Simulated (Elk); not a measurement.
**Cost against accuracy in the optics of HfB**

Settings are changed, step by step, from a base run on HfB.

Calculated with Elk 11.2.3 (patched build); DFT, PBE, all-electron APW+lo, Dirac cores, scalar-relativistic bands, independent-particle optical response without local fields.

Report form: the programs' logs are mostly left out.

**1. The structure**

The structure is cubic, space group Fm-3m (No. 225). The conventional cell has a = 4.620 Å, b = 4.620 Å, c = 4.620 Å, α = 90.00°, β = 90.00°, γ = 90.00°. Hf has 6 B at 2.31 Å nearest. B has 6 Hf at 2.31 Å nearest. Farther neighbours are not listed.

**2. Ground state**

First the ground state: is it a metal or has it a gap?

This step: DFT, PBE, all-electron APW+lo, Dirac cores, scalar-relativistic bands, ground state (Elk 11.2.3 (patched build)).

The input, elk.in:

```
tasks
  0
  120

xctype
  20

nempty
  10

lorbcnd
  .true.

rgkmax
  7.0

swidth
  0.0018375

maxscl
  100

epsengy
  1e-05

sppath
  './'

avec
  0.000000000000 4.365267347886 4.365267347886
  4.365267347886 0.000000000000 4.365267347886
  4.365267347886 4.365267347886 0.000000000000

atoms
  2
  'Hf.in'
  1
  0.500000000000 0.500000000000 0.500000000000   0.000 0.000 0.000
  'B.in'
  1
  0.000000000000 0.000000000000 0.000000000000   0.000 0.000 0.000

ngridk
  9 9 9
```

Started as:

```sh
$ OMP_NUM_THREADS=2 elk
```

The job ended after 13 s (2 threads of Intel Xeon Platinum 8488C (Sapphire Rapids), shared host; peak memory 0.07 GiB).

This step gave:

- total energy: -15123 Ha
- Fermi energy: 10.19 eV
- DOS at the Fermi level: 0.7225 states/eV/cell

There are states at the Fermi level within the smearing, so the occupations stay smeared and the carriers get a Drude term.

**3. Independent particles**

The spectrum is a sum over vertical transitions between filled and empty bands at the fixed density, so many empty bands are needed.

This step: DFT, PBE, all-electron APW+lo, Dirac cores, scalar-relativistic bands, independent-particle optical response without local fields (Elk 11.2.3 (patched build)).

Edit elk.in of step 2 so:

```diff
@@ -1,4 +1,9 @@
 tasks
-  0
-  120
+  121
+
+optcomp
+  1 1
+
+intraband
+  .true.
 
@@ -17,9 +22,7 @@
 swidth
-  0.0018375
+  0.0110248
 
-maxscl
-  100
-
-epsengy
-  1e-05
+wplot
+  400 100 0
+  0.0 0.91873
```

Started as:

```sh
$ OMP_NUM_THREADS=2 elk
```

Elapsed: 2.4 s, on 2 threads; peak memory 0.03 GiB.

This step gave:

| Item | Value |
| --- | --- |
| Drude plasma energy, first axis | 7.127 eV |

The Im ε, E ∥ x has structure finer than the step of the table below, so its rows give means over 1 eV, whole bins alone (the curve runs from 0.312 to 24.9 eV). Peaks (eV: height): 4.0: 10.2, 5.3: 8.29.

Sum at mesh points, not converged in k. The Im ε, E ∥ x by photon energy; means over each step:

| photon energy (eV) | Im ε, E ∥ x |
| --- | --- |
| 1 | 32.7 |
| 2 | 10.7 |
| 3 | 8.24 |
| 4 | 9.07 |
| 5 | 7.38 |
| 6 | 7.68 |
| 7 | 6.17 |
| 8 | 5.73 |
| 9 | 5.60 |
| 10 | 4.12 |
| 11 | 3.46 |
| 12 | 3.85 |
| 13 | 2.95 |
| 14 | 1.68 |
| 15 | 1.43 |
| 16 | 1.07 |
| 17 | 1.36 |
| 18 | 0.971 |
| 19 | 0.809 |
| 20 | 0.642 |
| 21 | 0.596 |
| 22 | 0.634 |
| 23 | 0.510 |
| 24 | 0.370 |

**4. Ground state for the next step**

The same ground state, with the settings of the next step.

This step: DFT, PBE, all-electron APW+lo, Dirac cores, scalar-relativistic bands, ground state (Elk 11.2.3 (patched build)).

Edit elk.in of step 3 so:

```diff
@@ -1,9 +1,4 @@
 tasks
-  121
-
-optcomp
-  1 1
-
-intraband
-  .true.
+  1
+  120
 
@@ -13,3 +8,3 @@
 nempty
-  10
+  24
 
@@ -22,7 +17,9 @@
 swidth
-  0.0110248
+  0.0018375
 
-wplot
-  400 100 0
-  0.0 0.91873
+maxscl
+  100
+
+epsengy
+  1e-05
```

Started as:

```sh
$ OMP_NUM_THREADS=2 elk
```

The job ended after 5.1 s (2 threads; peak memory 0.07 GiB).

**5. More empty states**

Transitions reach only as high as the empty bands summed, and the bands left out also lower the static response.

This step: DFT, PBE, all-electron APW+lo, Dirac cores, scalar-relativistic bands, independent-particle optical response without local fields (Elk 11.2.3 (patched build)).

Edit elk.in of step 4 so:

```diff
@@ -1,4 +1,9 @@
 tasks
-  1
-  120
+  121
+
+optcomp
+  1 1
+
+intraband
+  .true.
 
@@ -17,9 +22,7 @@
 swidth
-  0.0018375
+  0.0110248
 
-maxscl
-  100
-
-epsengy
-  1e-05
+wplot
+  400 100 0
+  0.0 1.46997
```

Started as:

```sh
$ OMP_NUM_THREADS=2 elk
```

It took 5.5 s on 2 threads; peak memory 0.03 GiB.

The runs together. Im ε against photon energy; read off at these points:

| photon energy (eV) | base run | more empty states |
| --- | --- | --- |
| 1.0 | 24.2 | 24.2 |
| 2.0 | 10.8 | 10.8 |
| 3.0 | 8.10 | 8.10 |
| 4.0 | 10.2 | 10.2 |
| 5.0 | 7.50 | 7.50 |
| 5.3 | 8.28 | 8.26 |
| 6.0 | 7.49 | 7.49 |
| 7.0 | 6.26 | 6.26 |
| 8.0 | 5.65 | 5.65 |
| 8.8 | 6.41 | 6.39 |
| 9.0 | 6.00 | 6.00 |
| 10.0 | 4.35 | 4.35 |
| 11.0 | 3.59 | 3.59 |
| 12.0 | 4.27 | 4.27 |
| 13.0 | 3.08 | 3.08 |
| 14.0 | 1.56 | 1.56 |
| 15.0 | 1.44 | 1.44 |
| 16.0 | 1.05 | 1.05 |
| 17.0 | 1.48 | 1.48 |
| 18.0 | 0.971 | 0.971 |
| 19.0 | 0.839 | 0.839 |
| 20.0 | 0.636 | 0.636 |
| 21.0 | 0.566 | 0.566 |
| 22.0 | 0.633 | 0.633 |
| 23.0 | 0.527 | 0.527 |
| 24.0 | 0.391 | 0.392 |

The Drude plasma energy along the first axis stays at 7.13 eV, in 68 % of the base run's time with the bands' step included (this step alone took 5.5 s, against 2.4 s). Some of the saving comes from restarting its ground state from the converged density.

**6. Summary of results**

| Property | Result |
| --- | --- |
| Drude plasma energy, first axis | 7.13 eV |

In words: The Drude plasma energy along the first axis changes by under 1 % in “more empty states”. Along x the bare Drude plasma energy is 7.1 eV; Re ε first rises through zero at 2.59 eV, far lower, because interband transitions screen the carriers. Im ε is 8.4 there, so the loss peak at that energy is weak. The carriers' damping of 0.3 eV is typed, not computed; at 0.8 eV the carriers give 69 % of Im ε along the first axis; the rest comes from the sum over bands, which at low energy also holds close bands and the noise of the mesh. Spin-orbit coupling is left out although heavy atoms are present. In the base run the sum runs over mesh points 0.26 Å⁻¹ apart with no interpolation, so peaks are partly noise of the mesh, and the Drude plasma energy, a sum over the Fermi surface, isn't converged. Besides steps told in other documents, this task had 4 runs with a known fault of program or setting; those not told in a step above aren't shown.

[Machine, clock and banner lines and Python warnings are left out of the logs.]

[Logs are printed without paths, hosts, clocks, repeated set-up lines and the standing remarks that a program may print on its own settings, such as how far it seeks lower states.]

[Hosts, paths, dates, database ids (printed as entryN), source tags and the programs' standing remarks are cut or masked in the printed files.]
